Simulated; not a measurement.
# CsBr (Pm-3m): Mg_Cs, q = 0

How does the lattice of CsBr (Pm-3m) respond to Mg_Cs at charge 0, and which states lie at the filling edge? The model is a cell of 64 host atoms with 1 Cs taken out and 1 Mg put in.

Calculated with an electronic-structure code; plane-wave PAW DFT, PBE; relaxation and single points of a defect supercell.

This is a report of a sequence of runs, with most program output left out.

## 1. Set-up

The cell holds 64 atoms: 31 Cs, 32 Br and 1 Mg. Cell: a = 15.195 Å, b = 15.195 Å, c = 15.195 Å, α = 109.5°, β = 109.5°, γ = 109.5°. It derives from CsBr (space group Pm-3m). Nearest the centre at fractional (0.500, 0.500, 0.500): Mg57 at 0.00 Å, Br8 at 3.80 Å, Br31 at 3.80 Å, Br62 at 3.80 Å, Br46 at 3.80 Å, Br64 at 3.80 Å, Br63 at 3.80 Å, Br61 at 3.80 Å.

As a file:

```xyz
64
Lattice="-8.7729 8.7729 8.7729 8.7729 -8.7729 8.7729 8.7729 8.7729 -8.7729" Properties=species:S:1:pos:R:3 pbc="T T T"
Cs    0.0000    0.0000    0.0000
Cs    4.3865    0.0000    0.0000
Cs    0.0000    4.3865    0.0000
Cs    0.0000    0.0000    4.3865
Br    2.1932    2.1932   -2.1932
Br    2.1932   -2.1932    2.1932
Br   -2.1932    2.1932    2.1932
Br    2.1932    2.1932    2.1932
Cs    4.3865    4.3865   -4.3865
Cs    8.7729    4.3865   -4.3865
Cs    4.3865    8.7729   -4.3865
Cs    4.3865    4.3865    0.0000
Br    6.5797    6.5797   -6.5797
Br    6.5797    2.1932   -2.1932
Br    2.1932    6.5797   -2.1932
Br    6.5797    6.5797   -2.1932
Cs    4.3865   -4.3865    4.3865
Cs    8.7729   -4.3865    4.3865
Cs    4.3865    0.0000    4.3865
Cs    4.3865   -4.3865    8.7729
Br    6.5797   -2.1932    2.1932
Br    6.5797   -6.5797    6.5797
Br    2.1932   -2.1932    6.5797
Br    6.5797   -2.1932    6.5797
Cs    8.7729    0.0000    0.0000
Cs   13.1594    0.0000    0.0000
Cs    8.7729    4.3865    0.0000
Cs    8.7729    0.0000    4.3865
Br   10.9662    2.1932   -2.1932
Br   10.9662   -2.1932    2.1932
Br    6.5797    2.1932    2.1932
Br   10.9662    2.1932    2.1932
Cs   -4.3865    4.3865    4.3865
Cs    0.0000    4.3865    4.3865
Cs   -4.3865    8.7729    4.3865
Cs   -4.3865    4.3865    8.7729
Br   -2.1932    6.5797    2.1932
Br   -2.1932    2.1932    6.5797
Br   -6.5797    6.5797    6.5797
Br   -2.1932    6.5797    6.5797
Cs    0.0000    8.7729    0.0000
Cs    4.3865    8.7729    0.0000
Cs    0.0000   13.1594    0.0000
Cs    0.0000    8.7729    4.3865
Br    2.1932   10.9662   -2.1932
Br    2.1932    6.5797    2.1932
Br   -2.1932   10.9662    2.1932
Br    2.1932   10.9662    2.1932
Cs    0.0000    0.0000    8.7729
Cs    4.3865    0.0000    8.7729
Cs    0.0000    4.3865    8.7729
Cs    0.0000    0.0000   13.1594
Br    2.1932    2.1932    6.5797
Br    2.1932   -2.1932   10.9662
Br   -2.1932    2.1932   10.9662
Br    2.1932    2.1932   10.9662
Mg    4.3865    4.3865    4.3865
Cs    8.7729    4.3865    4.3865
Cs    4.3865    8.7729    4.3865
Cs    4.3865    4.3865    8.7729
Br    6.5797    6.5797    2.1932
Br    6.5797    2.1932    6.5797
Br    2.1932    6.5797    6.5797
Br    6.5797    6.5797    6.5797
```

Screening for the image-charge correction: ε∞ = 2.98, ε0 = 12.14, from a response run on this crystal (DFPT, PBEsol) at that run's own cell.

The cell's shortest repeat is 15.2 Å.

Spin is on, and the cell's moment is fixed at 1 μB.

## 2. The atoms on their starting sites, PBE

The electron count is odd, so at least one spin is unpaired; this run locks the moment at 1 μB.

Contents of q0_M1.ideal/input.yaml:

```yaml
crystal:
  lattice:
    - [-4.38646812, 4.38646812, 4.38646812]
    - [4.38646812, -4.38646812, 4.38646812]
    - [4.38646812, 4.38646812, -4.38646812]
  atoms:
    - { symbol: Cs, position: [0.0, 0.0, 0.0] }
    - { symbol: Cs, position: [0.0, 0.5, 0.5] }
    - { symbol: Cs, position: [0.5, 0.0, 0.5] }
    - { symbol: Cs, position: [0.5, 0.5, 0.0] }
    - { symbol: Br, position: [0.0, 0.0, 0.5] }
    - { symbol: Br, position: [0.0, 0.5, 0.0] }
    - { symbol: Br, position: [0.5, 0.0, 0.0] }
    - { symbol: Br, position: [0.5, 0.5, 0.5] }
  supercell: [2, 2, 2]
  defects: [{ substitution: { at: 56, symbol: Mg } }]
basis:
  ecutwfc: 420
  xc_grid: 2
hamiltonian:
  xc: pbe
kpoints:
  mp_grid: { grid: [1, 1, 1] }
magnetization:
  spin_polarized: true
  initial_magnetization: 1
  spin_locking: { lock_magnetization: hard }
scf:
  occupations: { method: fermi_dirac, width: 0.01 }
  max_iter: 100
output:
  forces: true
  charged_corrections:
    epsilon: 2.98
    static_epsilon: 12.14
    defect_position: [0.5, 0.5, 0.5]
  eigenvalues: true
checkpoint:
  write: "../q0_M1.ideal.run"
  compress: false
  write_wavefunctions: false
  write_every: 100000
```

Run with:

```console
dft run input.yaml --threads 4 --pin off --max-ram 15073MiB --backend cpu --events-out ev --progress --plain --runs-dir out
```

Wall time 73 s (4 threads of Arm Neoverse V1, shared host); peak memory 4.8 GiB.

The largest moments in the atoms' spheres: Mg57 0.59, Br62 0.02, Br61 0.02, Br53 0.02, Br31 0.02, Br46 0.02 μB.

## 3. Geometry

Random displacements of about 0.05 Å break the site symmetry at the start, so that the relaxation can reach a distorted minimum if there is one.

q0_M1.relax/input.yaml, as its differences from q0_M1.ideal/input.yaml of step 2:

```diff
@@ -28,3 +28,3 @@
 scf:
-  occupations: { method: fermi_dirac, width: 0.01 }
+  occupations: { method: fixed }
   max_iter: 100
@@ -36,7 +36,10 @@
     defect_position: [0.5, 0.5, 0.5]
-  eigenvalues: true
+relax:
+  f_tol: 0.02
+  max_steps: 60
+  random_displacement: { amplitude: 0.05, seed: 19 }
 checkpoint:
-  write: "../q0_M1.ideal.run"
+  write: "../q0_M1.relax.run"
   compress: false
-  write_wavefunctions: false
+  write_wavefunctions: true
   write_every: 100000
```

Run time: 8.5 min. Hardware: 4 threads; peak memory 4.9 GiB.

Step by step:

```tsv
step	energy less that of the first step (eV)	largest force component (eV/Å)
1	0.0000	0.1677
2	-0.1233	0.1119
3	-0.2238	0.0914
4	-0.2469	0.1510
5	-0.2948	0.2236
6	-0.4094	0.2529
7	-0.4977	0.1127
8	-0.5900	0.2056
9	-0.6638	0.1172
10	-0.7275	0.1101
11	-0.7307	0.2896
12	-0.7512	0.0717
13	-0.7534	0.0971
14	-0.7593	0.0196
15	-0.7593	0.0196
```

The atoms that moved most (Å, from the sites as typed, ahead of the random displacement, the mean shift of all atoms taken out):

```tsv
atom	dx	dy	dz	length
Mg57	0.421	-0.418	-1.004	1.166
Cs60	0.009	-0.009	-0.707	0.707
Br8	0.522	0.404	0.062	0.663
Br61	-0.401	-0.517	0.062	0.658
Cs12	-0.091	0.087	-0.464	0.481
Cs9	-0.026	0.025	-0.335	0.337
Cs34	0.322	0.065	0.060	0.334
Cs59	-0.066	-0.313	0.061	0.326
```

The largest force component ends at 0.0196 eV/Å, within the tolerance of 0.02 eV/Å. The energy fell by 0.76 eV, counted from the randomly displaced start.

Neighbours of Mg57 at the end:

```tsv
atom	distance (Å)
Br31	2.703
Br8	2.743
Br61	2.744
Cs12	3.913
Br46	4.062
Cs19	4.164
Cs58	4.170
Br62	4.192
```

## 4. Single point on the relaxed structure

The energy is taken again at one point at (¼, ¼, ¼), on the same structure. This run also reports how far each state near the gap is spread, and the spin density at the nuclei.

The sampling is now one point at (¼, ¼, ¼).

Contents of q0_M1.quarter/input.yaml:

```yaml
crystal:
  checkpoint: "../q0_M1.relax.run"
  host: checkpoint
basis:
  ecutwfc: 420
  xc_grid: 2
hamiltonian:
  xc: pbe
kpoints:
  mp_grid: { grid: [1, 1, 1], shift: [0.25, 0.25, 0.25] }
magnetization:
  spin_polarized: true
  initial_magnetization: 1
  spin_locking: { lock_magnetization: hard }
scf:
  occupations: { method: fixed }
  max_iter: 100
output:
  forces: true
  charged_corrections:
    epsilon: 2.98
    static_epsilon: 12.14
    defect_position: [0.5, 0.5, 0.5]
  eigenvalues: true
  eigenstates: { localisation: true }
  populations: true
  efg: {}
  write_density: true
  write_potential: true
  volumetric_format: npy
checkpoint:
  read: "../q0_M1.relax.run"
  write: "../q0_M1.quarter.run"
  compress: false
  write_wavefunctions: false
  write_every: 100000
```

Wall time 3.3 min (4 threads); peak memory 7.9 GiB.

Under PBE at one point at (¼, ¼, ¼) the largest force component on this structure is 0.03 eV/Å.

From eigenstates.tsv, first k-point; energies on the run's zero. The participation number counts the atoms that a state is spread over, of 64; bands count from 0.

```tsv
spin	band	energy (eV)	occupation	participation	largest share on	share
down	250	2.354	1.00	17.9	Br40	0.12
down	251	2.360	1.00	15.6	Br30	0.15
down	252	2.363	1.00	11.6	Br29	0.18
down	253	2.373	1.00	11.4	Br38	0.21
down	254	2.375	1.00	9.4	Br22	0.20
down	255	2.395	1.00	5.1	Br46	0.41
down	256	6.201	0.00	3.3	Mg57	0.53
down	257	7.499	0.00	37.0	Mg57	0.07
down	258	7.521	0.00	47.2	Cs49	0.04
down	259	7.582	0.00	51.4	Cs25	0.03
down	260	7.731	0.00	37.9	Mg57	0.08
up	251	2.358	1.00	16.7	Br30	0.14
up	252	2.363	1.00	11.8	Br29	0.17
up	253	2.372	1.00	9.1	Br38	0.25
up	254	2.373	1.00	8.5	Br22	0.26
up	255	2.387	1.00	6.4	Br46	0.36
up	256	5.176	1.00	2.6	Mg57	0.61
up	257	7.377	0.00	15.9	Mg57	0.20
up	258	7.489	0.00	44.5	Mg57	0.04
up	259	7.513	0.00	34.7	Mg57	0.10
up	260	7.668	0.00	47.9	Mg57	0.05
up	261	7.772	0.00	30.4	Mg57	0.12
```

Under PBE at one point at (¼, ¼, ¼), the highest filled state is spin up, spread over 3 of 64 atoms, and the lowest empty one, 1.02 eV above it, is spin down, spread over 3 of 64 atoms.

Valence electrons by atom (Löwdin), nearest atoms first, with the excess over far atoms of the same element, which can also hold differences between inequivalent host sites (the log counts sites from 0):

```tsv
atom	distance from the centre (Å)	electrons	excess
Mg57	1.17	9.009	-
Br61	3.25	7.655	-0.021
Br8	3.25	7.655	-0.020
Cs60	3.67	8.281	0.029
Br31	3.71	7.663	-0.013
Br62	3.95	7.677	0.002
Br46	3.99	7.682	0.007
Br64	4.01	7.678	0.003
```

The largest moments in the atoms' spheres: Mg57 0.21, Br8 0.04, Br61 0.04, Br31 0.02, Br62 0.01, Br64 0.01 μB.

Contact couplings A = (2/3) μ0 ge μB gN μN ρs / (2S h), for each element's most abundant magnetic isotope:

```tsv
atom	isotope	distance from the centre (Å)	contact spin density (e/Å³)	A (MHz)
Mg57	25Mg	1.17	7.11	-288.7
Br8	79Br	3.25	1.50	250.0
Br61	79Br	3.25	1.49	248.5
Br31	79Br	3.71	0.889	148.1
Br62	79Br	3.95	0.356	59.3
Br46	79Br	3.99	0.151	25.2
Cs60	133Cs	3.67	0.273	23.9
Br64	79Br	4.01	0.137	22.8
Br53	79Br	4.02	0.136	22.6
Br63	79Br	4.01	0.0871	14.5
```

Spin density in the ac plane at fractional y = 0.500, through the centre, with atoms of Cs and Br and Mg within 0.45 Å of it.

Values in e/Å³, 13 rows by 16 columns, each cell a mean:
```
0.000 0.000 0.000 0.000 0.000 0.000 0.000 0.000 0.000 0.000 0.000 0.000 0.000 0.000 0.000 0.000
0.000 0.000 0.000 0.000 0.000 0.000 0.000 0.001 0.001 0.000 0.000 0.000 0.000 0.000 0.000 0.000
0.000 0.000 0.000 0.000 0.000 0.000 0.001 0.005 0.005 0.001 0.000 0.000 0.000 0.000 0.000 0.000
0.000 0.000 0.000 0.000 0.000 0.000 0.001 0.005 0.005 0.000 0.000 0.000 0.000 0.000 0.000 0.000
0.000 0.000 0.000 0.000 0.000 0.000 0.001 0.009 0.005 0.002 0.001 0.000 0.000 0.000 0.000 0.000
0.000 0.000 0.001 0.002 0.001 0.001 0.005 0.021 0.036 0.013 0.002 0.000 0.000 0.000 0.000 0.000
0.000 0.001 0.004 0.007 0.008 0.004 0.023 0.058 0.051 0.012 0.001 0.001 0.001 0.001 0.000 0.000
0.000 0.000 0.001 0.000 0.001 0.007 0.029 0.034 0.014 0.003 0.000 0.000 0.000 0.000 0.000 0.000
0.000 0.000 0.000 0.000 0.000 0.002 0.004 0.003 0.001 0.000 0.000 0.000 0.000 0.000 0.000 0.000
0.000 0.000 0.000 0.000 0.000 0.000 0.000 0.001 0.001 0.000 0.000 0.000 0.000 0.000 0.000 0.000
0.000 0.000 0.000 0.001 0.000 0.000 0.000 0.001 0.001 0.000 0.000 0.000 0.000 0.000 0.000 0.000
0.000 0.000 0.000 0.000 0.000 0.000 0.000 0.000 0.000 0.000 0.000 0.000 0.000 0.000 0.000 0.000
0.000 0.000 0.000 0.000 0.000 0.000 0.000 0.000 0.000 0.000 0.000 0.000 0.000 0.000 0.000 0.000
```
Columns run along a (15.2 Å), rows up along c (15.2 Å). Atoms in or near the plane, at fractional coordinates: Cs at (0.00, 0.99), Cs at (0.26, 0.25), Br at (0.00, 0.25), Br at (0.25, 0.00), Cs at (0.00, 0.50), Cs at (0.25, 0.75), Br at (0.00, 0.75), Br at (0.26, 0.50), Cs at (0.50, 0.00), Cs at (0.75, 0.25), Br at (0.49, 0.23), Br at (0.74, 0.99), Mg at (0.42, 0.50), Cs at (0.74, 0.73) and more.

Valence density in the ac plane at fractional y = 0.500, through the centre, with atoms of Cs and Br and Mg within 0.45 Å of it. It is the smooth field of the valence electrons, not physical close to the nuclei.

Values in e/Å³, 13 rows by 16 columns, each cell a mean:
```
0.7 0.1 0.2 0.8 0.7 0.1 0.2 0.8 0.7 0.1 0.2 0.8 0.7 0.1 0.2 0.8
0.1 0.0 0.0 0.1 0.1 0.0 0.0 0.1 0.0 0.0 0.1 0.1 0.1 0.0 0.0 0.1
0.8 0.3 0.1 0.5 0.8 0.3 0.0 0.1 0.2 0.1 0.1 0.4 0.6 0.1 0.0 0.5
0.7 0.2 0.2 0.9 0.7 0.2 0.2 0.8 0.9 0.1 0.3 0.8 0.8 0.2 0.2 0.9
0.1 0.0 0.1 0.2 0.1 0.0 0.2 0.7 0.4 0.0 0.2 0.5 0.2 0.0 0.1 0.2
0.6 0.2 0.0 0.2 0.6 0.2 0.2 0.5 0.1 0.0 0.0 0.2 0.6 0.3 0.1 0.3
0.8 0.3 0.1 0.8 0.8 0.4 1.1 1.4 0.1 0.0 0.1 0.8 0.8 0.4 0.2 0.8
0.3 0.0 0.1 0.4 0.3 0.1 0.0 0.0 0.0 0.0 0.1 0.3 0.3 0.1 0.1 0.4
0.3 0.1 0.0 0.1 0.3 0.1 0.0 0.1 0.2 0.1 0.0 0.1 0.4 0.1 0.0 0.1
0.9 0.3 0.1 0.7 0.8 0.4 0.1 0.7 0.9 0.3 0.1 0.8 0.8 0.4 0.1 0.8
0.5 0.1 0.1 0.7 0.6 0.1 0.2 0.8 0.6 0.1 0.2 0.7 0.5 0.1 0.1 0.6
0.1 0.0 0.0 0.1 0.1 0.1 0.0 0.1 0.2 0.1 0.0 0.1 0.1 0.0 0.0 0.1
0.8 0.3 0.1 0.6 0.8 0.3 0.1 0.7 0.8 0.4 0.1 0.6 0.8 0.2 0.1 0.6
```
Columns run along a (15.2 Å), rows up along c (15.2 Å). Atoms in or near the plane, at fractional coordinates: Cs at (0.00, 0.99), Cs at (0.26, 0.25), Br at (0.00, 0.25), Br at (0.25, 0.00), Cs at (0.00, 0.50), Cs at (0.25, 0.75), Br at (0.00, 0.75), Br at (0.26, 0.50), Cs at (0.50, 0.00), Cs at (0.75, 0.25), Br at (0.49, 0.23), Br at (0.74, 0.99), Mg at (0.42, 0.50), Cs at (0.74, 0.73) and more.

Electrostatic potential energy in the ac plane at fractional y = 0.500, through the centre, with atoms of Cs and Br and Mg within 0.45 Å of it. With pseudopotentials it is smooth inside the atoms' cores, unlike the true potential.

Ten even steps from '0' (-61 eV) to '9' (9 eV), each cell a mean:
```
6568999961004899997556567999971001799998656
6899999987789999998766789999986568999998766
9999999999999999999999999999999999999999999
9999999999998999999999999999999999999999999
6579999997666789999999999999998877899999998
0048999865665689999976689999976555689999850
0379999755665799998400169999866665689999730
8999999876678999997201589999865567899999987
9999999999999999999878999999988899999999999
9899999999999999999999999999999999999999999
6668999999766899987678999999999975589999986
6657999984000589862268999999998300059999756
6568999972003899876789999999997201489998656
7899999998789999999999999999999888999998776
9999999999999999999999999999999999999999999
9999999999999999999999999999999999999999999
6679999998766789999998889999998766678999998
0048999975666579999831038999986566568999850
0379999865665689998400048999875665689999720
8999999876677999999755799999987667899999987
9999999999999999999999999999999999999999999
9999999999999999999999999999999999999999999
6678999999766899999876667899999877899999987
6557999983000699998656656899995100599999756
```
Columns run along a (15.2 Å; values clipped at the 3rd and 97th percentile), rows up along c (15.2 Å). Atoms in or near the plane, at fractional coordinates: Cs at (0.00, 0.99), Cs at (0.26, 0.25), Br at (0.00, 0.25), Br at (0.25, 0.00), Cs at (0.00, 0.50), Cs at (0.25, 0.75), Br at (0.00, 0.75), Br at (0.26, 0.50), Cs at (0.50, 0.00), Cs at (0.75, 0.25), Br at (0.49, 0.23), Br at (0.74, 0.99), Mg at (0.42, 0.50), Cs at (0.74, 0.73) and more.

## 5. Single point

Defect states can disperse in a cell of this size, so the energy is taken again at a 2×2×2 shifted mesh, on the relaxed structure.

The sampling is now a 2×2×2 shifted mesh.

Contents of q0_M1.mesh/input.yaml:

```yaml
crystal:
  checkpoint: "../q0_M1.relax.run"
  host: checkpoint
basis:
  ecutwfc: 420
  xc_grid: 2
hamiltonian:
  xc: pbe
kpoints:
  mp_grid: { grid: [2, 2, 2], shift: [0.5, 0.5, 0.5] }
magnetization:
  spin_polarized: true
  initial_magnetization: 1
  spin_locking: { lock_magnetization: hard }
scf:
  occupations: { method: fixed }
  max_iter: 100
output:
  forces: true
  charged_corrections:
    epsilon: 2.98
    static_epsilon: 12.14
    defect_position: [0.5, 0.5, 0.5]
  eigenvalues: true
checkpoint:
  read: "../q0_M1.relax.run"
  write: "../q0_M1.mesh.run"
  compress: false
  write_wavefunctions: false
  write_every: 100000
```

The job ended after 10 min (4 threads; peak memory 10 GiB; 41 min of CPU time).

Under PBE at a 2×2×2 shifted mesh the largest force component on this structure is 0.02 eV/Å. Filled and empty levels lie 1.00 eV apart.

The largest moments in the atoms' spheres: Mg57 0.21, Br8 0.04, Br61 0.04, Br31 0.02, Br62 0.01, Br64 0.01 μB.

## 6. Summary of results

| Quantity | Value |
| --- | --- |
| charge | 0 |
| total moment | 1.00 μB, locked in the input |
| energy gained in the first finished relaxation of this state as set up | 0.76 eV, from the randomly displaced start |
| largest displacement from the ideal sites | 1.17 Å |
| neighbours of Mg57 | Br 2.70, Br 2.74, Br 2.74, Cs 3.91, Br 4.06, Cs 4.16, Cs 4.17, Br 4.19 Å |
| move of Mg57 off its site | 1.17 Å |
| largest moment in an atom's sphere (PBE, zone centre alone, ideal sites) | 0.59 μB on Mg57, 0.0 Å from the centre |
| highest filled state at the first k-point | spin up, spread over 3 of 64 atoms |
| lowest empty state at the first k-point | 1.02 eV above it, spin down, spread over 3 of 64 atoms |
| largest moment in an atom's sphere | 0.21 μB on Mg57, 1.2 Å from the centre |
| largest contact hyperfine coupling | -289 MHz (25Mg, Mg57) |
| largest moment in an atom's sphere | 0.21 μB on Mg57, 1.2 Å from the centre |

**Reading.** At charge 0 the cell relaxes by 0.76 eV from its start (a figure that depends in part on that start) in its first finished relaxation; after the last one (PBE) atoms stand up to 1.17 Å from the ideal sites; at the first k-point the highest filled state is spread over 3 of 64 atoms and the lowest empty one lies 1.02 eV above it. place-levels (PBE) holds charge 0 at 1 μB, and puts (+1/0) at 3.60 eV above the valence top, with a gap of 4.26 eV. Counted from the ideal sites, the relaxation gains 0.66 eV. Under PBE, the energy fell by 0.759 eV from the randomly displaced start; against the sites as typed, Mg57 ends farthest off, by 1.17 Å, once the mean shift is taken out. Limits: PBE makes the gap too small and tends to spread out bound carriers; spin–orbit coupling, which can matter with heavy atoms, is left out.

[Logs are printed without paths, hosts, clocks, repeated set-up lines and the standing remarks that a program may print on its own settings, such as how far it seeks lower states.]

[Hosts, paths, dates, database ids (printed as entryN), source tags and the programs' standing remarks are cut or masked in the printed files.]

[A defect's name tells the site on which it was built; relaxed atoms can leave that site.]

[For some hosts the program warned that the k-mesh of the response run may be too coarse for force constants and the static dielectric constant; such warnings are not shown here.]
